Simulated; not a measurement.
# MnH2O2: which magnetic order is lowest, part 2 of 2

A self-consistent run ends on one state, which hangs on the start. Several orders of MnH2O2 are therefore started and their energies compared.

Plane-wave spin-polarised DFT; first run at r²SCAN with U = 2 eV on Mn d; each input names its own settings.

So far. Step 3 (Order 2, typed as antiferro q=(0,1/2,0) +−): The run ends antiferromagnetic, with moments up to 4.30 μB, 0.198 meV an atom below the first run in free energy. Step 4 (Start 3: antiferro q=(0,0,1/2) +−): The run ends antiferromagnetic, with moments up to 4.30 μB, 0.0969 meV an atom below the first run in free energy.

## (5) Start 4: antiferro q=(0,1/2,1/2) +−

Level of this step: r²SCAN with U = 2 eV on Mn d; plane-wave spin-polarised DFT, collinear, default PAW files, self-consistent single point.

A self-consistent run from these starting moments shows which magnetic state they lead to.

The shells start from the occupation matrices of the lowest run so far, in the hope that the orders share one orbital state.

This order needs a doubled cell of 10 atoms.

This run holds the same structure in another cell (b 3.315 → 6.631 Å, c 9.253 → 5.687 Å, α 90.1 → 54.4°, β 90.1 → 73.2°).

The input, input.yaml:

```yaml
crystal:
  lattice:
    - [2.8705564516, -1.6585866287, 0.0]
    - [5.7411129032, 3.3171732574, 0.0]
    - [2.8618888628, 1.6585866287, 4.6264882255]
  atoms:
    - { symbol: Mn, position: [0.91289782, 0.44532028, 0.02225726], spin: 4.5 }
    - { symbol: Mn, position: [0.91289782, 0.94532028, 0.02225726], spin: -4.5 }
    - { symbol: H, position: [0.57868567, 0.057892665, 0.46290034] }
    - { symbol: H, position: [0.57868567, 0.557892665, 0.46290034] }
    - { symbol: H, position: [0.24433749, 0.831602475, 0.58113254] }
    - { symbol: H, position: [0.24433749, 0.331602475, 0.58113254] }
    - { symbol: O, position: [0.57925873, 0.16269342, 0.25387189] }
    - { symbol: O, position: [0.57925873, 0.66269342, 0.25387189] }
    - { symbol: O, position: [0.2454061, 0.727586065, 0.79023397] }
    - { symbol: O, position: [0.2454061, 0.227586065, 0.79023397] }
magnetization:
  spin_polarized: true
kpoints:
  mp_grid: { grid: [9, 6, 6] }
hamiltonian:
  xc: r2scan
  hubbard:
    occupation_matrices:
      a0_more:
        matrix:
          - [0.9967, 0.0001, 0.0002, 0.0, 0.0]
          - [0.0001, 0.996, 0.0001, -0.002, 0.0]
          - [0.0002, 0.0001, 0.9962, 0.0, 0.002]
          - [0.0, -0.002, 0.0, 0.9958, 0.0]
          - [0.0, 0.0, 0.002, 0.0, 0.9958]
      a0_less:
        matrix:
          - [0.0135, -0.0003, -0.0006, -0.0001, 0.0001]
          - [-0.0003, 0.0691, -0.001, 0.0332, -0.0001]
          - [-0.0006, -0.001, 0.068, 0.0001, -0.0333]
          - [-0.0001, 0.0332, 0.0001, 0.0513, -0.0001]
          - [0.0001, -0.0001, -0.0333, -0.0001, 0.0514]
    sites:
      - { site: 0, l: d, u_eff: 2.0, starting_ns: [{ spin: up, occupation_matrix: a0_more }, { spin: down, occupation_matrix: a0_less }] }
      - { site: 1, l: d, u_eff: 2.0, starting_ns: [{ spin: up, occupation_matrix: a0_less }, { spin: down, occupation_matrix: a0_more }] }
    projectors: ortho-atomic
scf:
  occupations: { method: fermi_dirac, width: 0.05 }
  lower_state_search: "off"
checkpoint:
  write: ground.run
  compress: false
  write_wavefunctions: false
  write_every: 100000
```

The run is started by

```sh
dft run input.yaml --threads 4 --pin off --max-ram 8192MiB --backend cpu --events-out ev --progress --plain --runs-dir out
```

Numbers of over 12 decimals in the logs are rounded to 6 here.

The program printed:

```text
[...]
Crystal: 10 atoms, lattice volume = 88.108 Å³
Basis set: ecut = 500 eV, 2235 PW (Γ), exchange–correlation on 100×200×180 points (64 copies of the dense FFT grid, shifted against one another)
Bands: 44, of which v1, the nominal top of the filled ones, is band 29 counted from 1 (28 counted from 0)
Symmetry: 1 space group operations
[...]
Free energy (F): -10149.045604 eV
[...]
Internal energy: -10149.045604 eV  (E = F + TS)
E sigma→0 (E₀):  -10149.045604 eV
Fermi energy:    7.668959 eV
[...]
--- Specified on-site occupations, and those of the state reported ---
  electrons in the specified blocks: 10.4676 specified, 10.4684 found
[...]
Occupation matrices written to <dir>
[key lines of the parts left out:]
SCF converged after 15 iterations
Magnetization: 0.0000 μB (29.0000 up, 29.0000 down)
```

The job ended after 61 s (4 threads of Arm Neoverse V1, shared host; peak memory 1.5 GiB).

The run ends antiferromagnetic, with moments up to 4.30 μB, 0.182 meV an atom below the first run in free energy.

## (6) Start 5: ferro +

The same order again, its shells started from the orbital state of the lowest run.

The input, input.yaml:

```yaml
crystal:
  lattice:
    - [2.8705564516, -1.6585866287, 0.0]
    - [2.8705564516, 1.6585866287, 0.0]
    - [-0.0086675888, 0.0, 4.6264882255]
  atoms:
    - { symbol: Mn, position: [0.91289782, 0.91289782, 0.02225726], spin: 4.5 }
    - { symbol: H, position: [0.57868567, 0.57868567, 0.46290034] }
    - { symbol: H, position: [0.24433749, 0.24433749, 0.58113254] }
    - { symbol: O, position: [0.57925873, 0.57925873, 0.25387189] }
    - { symbol: O, position: [0.2454061, 0.2454061, 0.79023397] }
magnetization:
  spin_polarized: true
kpoints:
  mp_grid: { grid: [10, 10, 6] }
hamiltonian:
  xc: r2scan
  hubbard:
    occupation_matrices:
      a0_more:
        matrix:
          - [0.9967, 0.0001, 0.0002, 0.0, 0.0]
          - [0.0001, 0.996, 0.0001, -0.002, 0.0]
          - [0.0002, 0.0001, 0.9962, 0.0, 0.002]
          - [0.0, -0.002, 0.0, 0.9958, 0.0]
          - [0.0, 0.0, 0.002, 0.0, 0.9958]
      a0_less:
        matrix:
          - [0.0135, -0.0003, -0.0006, -0.0001, 0.0001]
          - [-0.0003, 0.0691, -0.001, 0.0332, -0.0001]
          - [-0.0006, -0.001, 0.068, 0.0001, -0.0333]
          - [-0.0001, 0.0332, 0.0001, 0.0513, -0.0001]
          - [0.0001, -0.0001, -0.0333, -0.0001, 0.0514]
    sites:
      - { site: 0, l: d, u_eff: 2.0, starting_ns: [{ spin: up, occupation_matrix: a0_more }, { spin: down, occupation_matrix: a0_less }] }
    projectors: ortho-atomic
scf:
  occupations: { method: fermi_dirac, width: 0.05 }
  lower_state_search: "off"
checkpoint:
  write: ground.run
  compress: false
  write_wavefunctions: false
  write_every: 100000
```

The program printed:

```text
[...]
Crystal: 5 atoms, lattice volume = 44.054 Å³
Basis set: ecut = 500 eV, 1121 PW (Γ), exchange–correlation on 100×100×144 points (64 copies of the dense FFT grid, shifted against one another)
Bands: 22, of which v1, the nominal top of the filled ones, is band 15 counted from 1 (14 counted from 0)
Symmetry: 1 space group operations
[...]
Free energy (F): -5074.521894 eV
[...]
Internal energy: -5074.521894 eV  (E = F + TS)
E sigma→0 (E₀):  -5074.521894 eV
Fermi energy:    7.563185 eV
[...]
--- Specified on-site occupations, and those of the state reported ---
  electrons in the specified blocks: 5.2338 specified, 5.2340 found
[...]
Occupation matrices written to <dir>
[key lines of the parts left out:]
SCF converged after 13 iterations
Magnetization: 5.0000 μB (17.0000 up, 12.0000 down)
```

It took 53 s on 4 threads; peak memory 1.1 GiB.

The run ends ferromagnetic, with moments up to 4.30 μB.

It ends on the same state as the earlier run of this order.

## (7) Ranking

Lowest of the starts tried; no proof of the ground state. Ranking, by row:

| typed order | final state | order kept | energy over the lowest (meV an atom) | energy (meV a magnetic atom) | largest moment (μB) | net moment (μB a cell) | atoms |
| --- | --- | --- | --- | --- | --- | --- | --- |
| antiferro q=(0,1/2,0) +- | antiferromagnetic | yes | 0 | 0 | 4.296 | 0 | 10 |
| antiferro q=(0,1/2,1/2) +- | antiferromagnetic | yes | 0.017 | 0.083 | 4.296 | 0 | 10 |
| antiferro q=(0,0,1/2) +- | antiferromagnetic | yes | 0.101 | 0.507 | 4.3 | 0 | 10 |
| ferro + | ferromagnetic | yes | 0.198 | 0.991 | 4.301 | 5 | 5 |

## (8) Outcome

| Item | Value |
| --- | --- |
| lowest state found | antiferromagnetic (typed antiferro q=(0,1/2,0) +−) |
| largest site moment in that state | 4.30 μB |
| net moment a cell in that state | 0 μB |
| next state | antiferromagnetic, 0.0833 meV a magnetic atom higher |

In words: Of the runs that finished, the antiferromagnetic state from the start «antiferro q=(0,1/2,0) +−» lies lowest, with moments up to 4.30 μB, 0.083 meV a magnetic atom below the next, another antiferromagnetic state. The two lowest states lie so close that the mesh, the functional or spin–orbit coupling could swap them. The moments on Mn change by no more than 1 % between the orders, so they keep their size.

What this leaves open: The k meshes of the cells are not all equivalent, which blurs small differences. Only 4 distinct collinear end states were compared; further patterns, canted and longer-period orders are not in the ranking. The cell is a computed entry of a database, at its computed volume; whether it is the phase that this substance takes at low temperature was not checked, so the results belong to this structure alone. The program's own search for lower states was off in the run that this rests on.

[Logs and program files are shortened in this print: banners, set-up blocks, solver, clock and traceback lines can be left out without a mark of their own.]

[Logs are printed without paths, hosts, clocks, repeated set-up lines and the standing remarks that a program may print on its own settings, such as how far it seeks lower states.]

[Hosts, paths, dates, database ids (printed as entryN), source tags and the programs' standing remarks are cut or masked in the printed files.]

[Where a cell is said to come from a database of computed structures, the database is the Materials Project.]
